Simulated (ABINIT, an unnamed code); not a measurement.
# Quasiparticle gap of TlBr (Pm-3m) in ABINIT, part 2 of 3

How does a plane-wave GW calculation on TlBr (Pm-3m) run from the first input to the gap?

ABINIT 10.8.3.22 (patched build); PBE and many-body steps on it, plane waves. Known limits of the many-body steps: not at the basis limit; exchange with frozen shells missing; no spin-orbit coupling; coarse k mesh.

So far. Step 2 (Ground state): The gap is direct, at (0.500, 0.000, 0.000).

## 3. Bands along the symmetry lines

Level of this step: DFT, PBE, plane waves, norm-conserving pseudopotentials (ABINIT).

The cheap functional maps the bands first; the places of the edges decide which points the dearer methods must see.

run.abi reads:

```
acell 3*1.0 Angstrom
rprim 
  3.980000000000 0.000000000000 0.000000000000
  0.000000000000 3.980000000000 0.000000000000
  0.000000000000 0.000000000000 3.980000000000
ntypat 2
znucl 81 35
natom 2
typat 1 2
xred 
  0.000000000000 0.000000000000 0.000000000000
  0.500000000000 0.500000000000 0.500000000000
pp_dirpath "pseudos"
pseudos "Tl.upf, Br.upf"
ecut 27
iscf -2
irdden 1
kptopt 0
nkpt 50
kpt 
  0.00000000 0.00000000 0.00000000
  0.00000000 0.06250000 0.00000000
  0.00000000 0.12500000 0.00000000
  0.00000000 0.18750000 0.00000000
  0.00000000 0.25000000 0.00000000
  0.00000000 0.31250000 0.00000000
  0.00000000 0.37500000 0.00000000
  0.00000000 0.43750000 0.00000000
  0.00000000 0.50000000 0.00000000
  0.06250000 0.50000000 0.00000000
  0.12500000 0.50000000 0.00000000
  0.18750000 0.50000000 0.00000000
  0.25000000 0.50000000 0.00000000
  0.31250000 0.50000000 0.00000000
  0.37500000 0.50000000 0.00000000
  0.43750000 0.50000000 0.00000000
  0.50000000 0.50000000 0.00000000
  0.43750000 0.43750000 0.00000000
  0.37500000 0.37500000 0.00000000
  0.31250000 0.31250000 0.00000000
  0.25000000 0.25000000 0.00000000
  0.18750000 0.18750000 0.00000000
  0.12500000 0.12500000 0.00000000
  0.06250000 0.06250000 0.00000000
  0.00000000 0.00000000 0.00000000
  0.06250000 0.06250000 0.06250000
  0.12500000 0.12500000 0.12500000
  0.18750000 0.18750000 0.18750000
  0.25000000 0.25000000 0.25000000
  0.31250000 0.31250000 0.31250000
  0.37500000 0.37500000 0.37500000
  0.43750000 0.43750000 0.43750000
  0.50000000 0.50000000 0.50000000
  0.43750000 0.50000000 0.43750000
  0.37500000 0.50000000 0.37500000
  0.31250000 0.50000000 0.31250000
  0.25000000 0.50000000 0.25000000
  0.18750000 0.50000000 0.18750000
  0.12500000 0.50000000 0.12500000
  0.06250000 0.50000000 0.06250000
  0.00000000 0.50000000 0.00000000
  0.50000000 0.50000000 0.50000000
  0.50000000 0.50000000 0.43750000
  0.50000000 0.50000000 0.37500000
  0.50000000 0.50000000 0.31250000
  0.50000000 0.50000000 0.25000000
  0.50000000 0.50000000 0.18750000
  0.50000000 0.50000000 0.12500000
  0.50000000 0.50000000 0.06250000
  0.50000000 0.50000000 0.00000000
istwfk *1
nband 17
nbdbuf 2
tolwfr 1e-08
nstep 40
prtwf 0
prtvol 0
indata_prefix "in"
outdata_prefix "out"
tmpdata_prefix "tmp"
```

The run is started by

```bash
$ abinit run.abi > log
```

Numbers of over 12 decimals in the logs are rounded to 6 here.

The program printed:

```text
.Version 10.8.3.22 of ABINIT. v10.8.2 released Aug 2026.

 Symmetries : space group Pm -3 m (#221); Bravais cP (primitive cubic)
[... echo of the input left out ...]
== DATASET  1 ==================================================================
-   mpi_nproc: 1, omp_nthreads: -1 (-1 if OMP is not activated)

--- !DatasetInfo
iteration_state: {dtset: 1, }
dimensions: {natom: 2, nkpt: 50, mband: 17, nsppol: 1, nspinor: 1, nspden: 1, mpw: 2897, }
cutoff_energies: {ecut:  27.0, pawecutdg:  -1.0, }
electrons: {nelect:   2.00000000E+01, charge:   0.00000000E+00, occopt:   1.00000000E+00, tsmear:   1.00000000E-02, }

 Real(R)+Recip(G) space primitive vectors, cartesian coordinates (Bohr,Bohr^-1):
 R(1)=  7.5211100  0.0000000  0.0000000  G(1)=  0.1329591  0.0000000  0.0000000
 R(2)=  0.0000000  7.5211100  0.0000000  G(2)=  0.0000000  0.1329591  0.0000000
 R(3)=  0.0000000  0.0000000  7.5211100  G(3)=  0.0000000  0.0000000  0.1329591
 Unit cell volume ucvol=  4.2544735E+02 bohr^3
 Angles (23,13,12)=  9.00000000E+01  9.00000000E+01  9.00000000E+01 degrees

 getcut: wavevector=  0.0000  0.0000  0.0000  ngfft=  36  36  36
         ecut(hartree)=     27.000   => boxcut(ratio)=   2.04632

--- Pseudopotential description ------------------------------------------------
- Tl Generated using ONCVPSP code by D. R. Hamann
- 81.00000  13.00000  171031                  znucl, zion, pspdat
12 -101130 2 -1 2032                          pspcod,pspxc,lmax,lloc,mmax
     nproj     2     2     2
  pspatm : epsatm=   37.39256818
         --- l  ekb(1:nproj) -->
             0    6.295440    0.907352
             1    4.391343    0.897014
             2   -2.699491   -0.589612
 pspatm: atomic psp has been read  and splines computed

- Br Generated using ONCVPSP code by D. R. Hamann
- 35.00000   7.00000  171031                  znucl, zion, pspdat
12 -101130 2 -1 1098                          pspcod,pspxc,lmax,lloc,mmax
     nproj     2     2     2
  pspatm : epsatm=   11.64859065
         --- l  ekb(1:nproj) -->
[...]
pspatm: atomic psp has been read  and splines computed

--------------------------------------------------------------------------------

================================================================================
 prteigrs : about to open file out_EIG
 Non-SCF case, kpt    1 (  0.00000  0.00000  0.00000), residuals and eigenvalues=
  9.14E-09  3.42E-09  5.90E-09  3.36E-09  2.97E-09  4.30E-09  8.05E-09  2.50E-09
  3.54E-09  9.97E-09  5.56E-09  7.96E-09  7.90E-09  6.10E-09  6.12E-09  1.12E-05
  1.97E-05
 -4.2420E-01 -2.9061E-01 -2.9061E-01 -2.8411E-01 -2.8411E-01 -2.8411E-01
 -9.0381E-02  3.2800E-02  3.2800E-02  3.2800E-02  3.3848E-01  3.3848E-01
  3.4607E-01  3.4607E-01  3.4607E-01  4.9017E-01  5.7558E-01
 Non-SCF case, kpt    2 (  0.00000  0.06250  0.00000), residuals and eigenvalues=
[...]
Non-SCF case, kpt    3 (  0.00000  0.12500  0.00000), residuals and eigenvalues=
[...]
1.91E-04
[...]
3.3807E-01  3.4212E-01  3.7835E-01  5.2263E-01  5.6828E-01
[...]
Non-SCF case, kpt   49 (  0.50000  0.50000  0.06250), residuals and eigenvalues=
[...]
3.3502E-01  3.6878E-01  4.7167E-01  4.7167E-01  4.7996E-01
 Non-SCF case, kpt   50 (  0.50000  0.50000  0.00000), residuals and eigenvalues=
[...]
-4.1135E-01 -2.8794E-01 -2.8570E-01 -2.8570E-01 -2.8426E-01 -2.8223E-01
 -5.7283E-02 -2.6986E-02 -2.6986E-02  5.4264E-02  2.5967E-01  2.5967E-01
  3.5189E-01  3.6351E-01  4.6056E-01  4.6717E-01  4.6717E-01

--- !ResultsGS
iteration_state: {dtset: 1, }
comment   : Summary of ground state results
lattice_vectors:
- [  7.5211100,   0.0000000,   0.0000000, ]
- [  0.0000000,   7.5211100,   0.0000000, ]
- [  0.0000000,   0.0000000,   7.5211100, ]
lattice_lengths: [   7.52111,    7.52111,    7.52111, ]
lattice_angles: [ 90.000,  90.000,  90.000, ] # degrees, (23, 13, 12)
lattice_volume:   4.2544735E+02
convergence: {deltae:  0.000E+00, res2:  0.000E+00, residm:  9.984E-09, diffor:  0.000E+00, }
etotal    :  -7.66013434E+01
entropy   :   0.00000000E+00
fermie    :   8.04876558E-02
cartesian_stress_tensor: null
pressure_GPa: null
xred      :
- [  0.0000E+00,   0.0000E+00,   0.0000E+00, Tl]
- [  5.0000E-01,   5.0000E-01,   5.0000E-01, Br]
cartesian_forces: null
force_length_stats: {min: null, max: null, mean: null, }

 Integrated electronic density in atomic spheres:
 ------------------------------------------------
 Atom  Sphere_radius  Integrated_density
[...]
================================================================================

 ----iterations are completed or convergence reached----

 Mean square residual over all n,k,spin=   54.704E-10; max=  99.840E-10
 reduced coordinates (array xred) for    2 atoms
       0.000000000000      0.000000000000      0.000000000000
       0.500000000000      0.500000000000      0.500000000000

 cartesian coordinates (angstrom) at end:
    1      0.000000     0.000000     0.000000
    2      1.990000     1.990000     1.990000
 length scales=  1.889726125908  1.889726125908  1.889726125908 bohr
              =  1.000000000000  1.000000000000  1.000000000000 angstroms
 prteigrs : about to open file out_EIG
 Eigenvalues (hartree) for nkpt=  50  k points:
 kpt#   1, nband= 17, wtk=  1.00000, kpt=  0.0000  0.0000  0.0000 (reduced coord)
[...]
kpt#   2, nband= 17, wtk=  1.00000, kpt=  0.0000  0.0625  0.0000 (reduced coord)
[...]
kpt#   3, nband= 17, wtk=  1.00000, kpt=  0.0000  0.1250  0.0000 (reduced coord)
[...]
kpt#  49, nband= 17, wtk=  1.00000, kpt=  0.5000  0.5000  0.0625 (reduced coord)
[...]
0.47996
 kpt#  50, nband= 17, wtk=  1.00000, kpt=  0.5000  0.5000  0.0000 (reduced coord)
  -0.41135   -0.28794   -0.28570   -0.28570   -0.28426   -0.28223   -0.05728   -0.02699
  -0.02699    0.05426    0.25967    0.25967    0.35189    0.36351    0.46056    0.46717
   0.46717

== END DATASET(S) ==============================================================
================================================================================

 -outvars: echo values of variables after computation  --------
            nband          17
             nkpt          50
          spgroup         221
 [... the other variables as echoed above ...]

 Calculation completed.
```

This step gave:

| Quantity | Value |
| --- | --- |
| gap | 1.863 eV |
| k of the valence top | 0, 0.5, 0 |
| k of the conduction bottom | 0, 0.5, 0 |
| least direct gap | 1.863 eV |

The gap is 1.863 eV, as in the run before at this level.

The electronic bands at the labelled points (eV, zero at the top of the highest filled band):

| point | band 7 | band 8 | band 9 | band 10 | band 11 | band 12 | band 13 | band 14 |
| --- | --- | --- | --- | --- | --- | --- | --- | --- |
| Γ | -4.65 | -1.30 | -1.30 | -1.30 | 7.02 | 7.02 | 7.23 | 7.23 |
| halfway | -5.10 | -1.06 | -1.06 | -0.92 | 4.08 | 6.49 | 6.49 | 7.40 |
| X | -5.53 | -0.80 | -0.80 | 0.00 | 1.86 | 5.77 | 5.77 | 8.04 |
| halfway | -5.00 | -2.09 | -1.12 | -0.76 | 3.40 | 5.11 | 6.39 | 8.69 |
| M | -3.75 | -2.92 | -2.92 | -0.71 | 4.88 | 4.88 | 7.39 | 7.70 |
| halfway | -4.99 | -2.18 | -0.91 | -0.37 | 3.63 | 5.45 | 6.50 | 8.66 |
| Γ | -4.65 | -1.30 | -1.30 | -1.30 | 7.02 | 7.02 | 7.23 | 7.23 |
| halfway | -4.73 | -1.84 | -1.84 | -0.57 | 4.45 | 4.45 | 4.91 | 10.01 |
| R | -2.76 | -1.92 | -1.92 | -1.92 | 2.15 | 2.15 | 2.15 | 12.81 |
| halfway | -4.47 | -2.06 | -1.43 | -1.39 | 3.49 | 3.65 | 5.83 | 9.77 |
| X | -5.53 | -0.80 | -0.80 | 0.00 | 1.86 | 5.77 | 5.77 | 8.04 |
| jump to R | -2.76 | -1.92 | -1.92 | -1.92 | 2.15 | 2.15 | 2.15 | 12.81 |
| halfway | -3.34 | -2.49 | -2.49 | -1.38 | 3.42 | 3.42 | 4.13 | 9.71 |
| M | -3.75 | -2.92 | -2.92 | -0.71 | 4.88 | 4.88 | 7.39 | 7.70 |

The electronic bands as a text plot (rows in eV, shown from -8.0 to 7.2 only):

```
    6.9 |+++         +  +++   +++++                             +
    6.3 |+  +++    ++      +++ +++ +++               ++++      +
    5.6 | +    ++++         ++++                    +   ++
    5.0 |  +       +++++++++         ++++++           ++      + +
    4.4 |   +        +  ++    +         ++        ++ +       + +
    3.7 |                 ++++            +++    +  +        ++
    3.1 |    +     ++                      ++    +++ +++    +
    2.5 |     +   +                          +  ++      + ++
    1.8 |      +++                            ++         +
    1.2 |
    0.6 |
   -0.1 |      ****         **        **                **
   -0.7 |   ********************     *  **           *****     **
   -1.3 |****     * *     *   ********    *       ******    ***
   -2.0 |          ***      ***       ****************    **
   -2.6 |            ** ****                  ***         * *****
   -3.2 |              *                     *   *         ****
   -3.9 |             ****                 **     **           **
   -4.5 |**          *    *     *****   ***         *
   -5.1 |  ****   ***      *****     ***             ***
   -5.8 |      ***                                      **
   -6.4 |
   -7.0 |
   -7.7 |
         Γ      X      M          Γ            R        X|R     M
```

## 4. Empty states on the mesh, 2×2×2 mesh, 44 bands

The sums over transitions need many empty states on a uniform mesh; this step solves for them.

run.abi reads:

```
acell 3*1.0 Angstrom
rprim 
  3.980000000000 0.000000000000 0.000000000000
  0.000000000000 3.980000000000 0.000000000000
  0.000000000000 0.000000000000 3.980000000000
ntypat 2
znucl 81 35
natom 2
typat 1 2
xred 
  0.000000000000 0.000000000000 0.000000000000
  0.500000000000 0.500000000000 0.500000000000
pp_dirpath "pseudos"
pseudos "Tl.upf, Br.upf"
ecut 27
ngkpt 2 2 2
nshiftk 1
shiftk 0 0 0
kptopt 1
chksymbreak 0
iscf -2
irdden 1
istwfk *1
nband 44
nbdbuf 4
tolwfr 1e-09
nstep 60
prtvol 0
indata_prefix "in"
outdata_prefix "out"
tmpdata_prefix "tmp"
```

The run is started by

```bash
$ abinit run.abi > log
```

The program printed:

```text
.Version 10.8.3.22 of ABINIT. v10.8.2 released Aug 2026.

 Symmetries : space group Pm -3 m (#221); Bravais cP (primitive cubic)
[... echo of the input left out ...]
== DATASET  1 ==================================================================
-   mpi_nproc: 1, omp_nthreads: -1 (-1 if OMP is not activated)

--- !DatasetInfo
iteration_state: {dtset: 1, }
dimensions: {natom: 2, nkpt: 4, mband: 44, nsppol: 1, nspinor: 1, nspden: 1, mpw: 2897, }
cutoff_energies: {ecut:  27.0, pawecutdg:  -1.0, }
electrons: {nelect:   2.00000000E+01, charge:   0.00000000E+00, occopt:   1.00000000E+00, tsmear:   1.00000000E-02, }

 Real(R)+Recip(G) space primitive vectors, cartesian coordinates (Bohr,Bohr^-1):
 R(1)=  7.5211100  0.0000000  0.0000000  G(1)=  0.1329591  0.0000000  0.0000000
 R(2)=  0.0000000  7.5211100  0.0000000  G(2)=  0.0000000  0.1329591  0.0000000
 R(3)=  0.0000000  0.0000000  7.5211100  G(3)=  0.0000000  0.0000000  0.1329591
 Unit cell volume ucvol=  4.2544735E+02 bohr^3
 Angles (23,13,12)=  9.00000000E+01  9.00000000E+01  9.00000000E+01 degrees

 getcut: wavevector=  0.0000  0.0000  0.0000  ngfft=  36  36  36
         ecut(hartree)=     27.000   => boxcut(ratio)=   2.04632

--- Pseudopotential description ------------------------------------------------
- Tl Generated using ONCVPSP code by D. R. Hamann
- 81.00000  13.00000  171031                  znucl, zion, pspdat
12 -101130 2 -1 2032                          pspcod,pspxc,lmax,lloc,mmax
     nproj     2     2     2
  pspatm : epsatm=   37.39256818
         --- l  ekb(1:nproj) -->
             0    6.295440    0.907352
             1    4.391343    0.897014
             2   -2.699491   -0.589612
 pspatm: atomic psp has been read  and splines computed

- Br Generated using ONCVPSP code by D. R. Hamann
- 35.00000   7.00000  171031                  znucl, zion, pspdat
12 -101130 2 -1 1098                          pspcod,pspxc,lmax,lloc,mmax
     nproj     2     2     2
  pspatm : epsatm=   11.64859065
         --- l  ekb(1:nproj) -->
[...]
pspatm: atomic psp has been read  and splines computed

--------------------------------------------------------------------------------

================================================================================
 prteigrs : about to open file out_EIG
 Non-SCF case, kpt    1 (  0.00000  0.00000  0.00000), residuals and eigenvalues=
  3.14E-10  2.98E-10  8.86E-10  1.99E-10  2.56E-10  7.47E-10  3.82E-10  2.39E-10
  4.28E-10  7.94E-10  1.59E-10  4.73E-10  2.10E-10  3.88E-10  6.88E-10  3.71E-10
  1.86E-10  2.79E-10  8.43E-10  1.63E-10  5.51E-10  9.25E-10  3.19E-10  4.26E-10
[...]
8.72E-10  9.23E-10  1.83E-09  1.48E-08
 -4.2420E-01 -2.9061E-01 -2.9061E-01 -2.8411E-01 -2.8411E-01 -2.8411E-01
 -9.0381E-02  3.2800E-02  3.2800E-02  3.2800E-02  3.3848E-01  3.3848E-01
  3.4607E-01  3.4607E-01  3.4607E-01  4.9017E-01  5.7558E-01  5.7558E-01
  5.7558E-01  6.4485E-01  6.4485E-01  6.4485E-01  6.6634E-01  6.6634E-01
  8.3858E-01  8.3858E-01  8.3858E-01  8.6891E-01  9.5876E-01  9.5876E-01
  9.5876E-01  1.0242E+00  1.1547E+00  1.1547E+00  1.2016E+00  1.2016E+00
  1.2016E+00  1.3544E+00  1.3702E+00  1.3702E+00  1.3702E+00  1.3848E+00
  1.3848E+00  1.3848E+00
 prteigrs : prtvol=0 or 1, do not print more k-points.

--- !ResultsGS
iteration_state: {dtset: 1, }
comment   : Summary of ground state results
lattice_vectors:
- [  7.5211100,   0.0000000,   0.0000000, ]
- [  0.0000000,   7.5211100,   0.0000000, ]
- [  0.0000000,   0.0000000,   7.5211100, ]
lattice_lengths: [   7.52111,    7.52111,    7.52111, ]
lattice_angles: [ 90.000,  90.000,  90.000, ] # degrees, (23, 13, 12)
lattice_volume:   4.2544735E+02
convergence: {deltae:  0.000E+00, res2:  0.000E+00, residm:  9.983E-10, diffor:  0.000E+00, }
etotal    :  -7.66013434E+01
entropy   :   0.00000000E+00
fermie    :   8.04876558E-02
cartesian_stress_tensor: null
pressure_GPa: null
xred      :
- [  0.0000E+00,   0.0000E+00,   0.0000E+00, Tl]
- [  5.0000E-01,   5.0000E-01,   5.0000E-01, Br]
cartesian_forces: null
force_length_stats: {min: null, max: null, mean: null, }

 Integrated electronic density in atomic spheres:
 ------------------------------------------------
 Atom  Sphere_radius  Integrated_density
[...]
================================================================================

 ----iterations are completed or convergence reached----

 Mean square residual over all n,k,spin=   49.941E-11; max=  99.828E-11
 reduced coordinates (array xred) for    2 atoms
       0.000000000000      0.000000000000      0.000000000000
       0.500000000000      0.500000000000      0.500000000000

 cartesian coordinates (angstrom) at end:
    1      0.000000     0.000000     0.000000
    2      1.990000     1.990000     1.990000
 length scales=  1.889726125908  1.889726125908  1.889726125908 bohr
              =  1.000000000000  1.000000000000  1.000000000000 angstroms
 prteigrs : about to open file out_EIG
 Eigenvalues (hartree) for nkpt=   4  k points:
 kpt#   1, nband= 44, wtk=  0.12500, kpt=  0.0000  0.0000  0.0000 (reduced coord)
[...]
0.83858    0.83858    0.83858    0.86891    0.95876    0.95876    0.95876    1.02424
   1.15468    1.15468    1.20155    1.20155    1.20155    1.35438    1.37017    1.37017
   1.37017    1.38484    1.38484    1.38484
 prteigrs : prtvol=0 or 1, do not print more k-points.

== END DATASET(S) ==============================================================
================================================================================

 -outvars: echo values of variables after computation  --------
            nband          44
             nkpt           4
          spgroup         221
 [... the other variables as echoed above ...]

 Calculation completed.
```

This step gave:

- gap: 1.863 eV
- k of the valence top: 0.5, 0, 0
- k of the conduction bottom: 0.5, 0, 0
- least direct gap: 1.863 eV
- k points computed: 4
- lowest point of the top converged band, above the valence top: 30.63 eV

On this mesh the gap is 1.863 eV.

[end of part 2 of 3]

[Paths, hosts, dates, memory and timing lines, banners, echoed tables and standing remarks are left out of the program output.]

[Logs are printed without paths, hosts, clocks, repeated set-up lines and the standing remarks that a program may print on its own settings, such as how far it seeks lower states.]

[Runs of the session that timed out or met a known fault of the program may be left out.]

[Hosts, paths, dates, database ids (printed as entryN), source tags and the programs' standing remarks are cut or masked in the printed files.]

[G0W0 gaps are taken among the corrected bands and points alone; a level outside them can change the order at an edge.]

[Where the unnamed code stands beside ABINIT at settings called matched, ABINIT's density can come from a denser mesh and the files from another edition; pairs whose starting gaps differed by over 0.03 eV were left out, so agreement reads better than it is.]
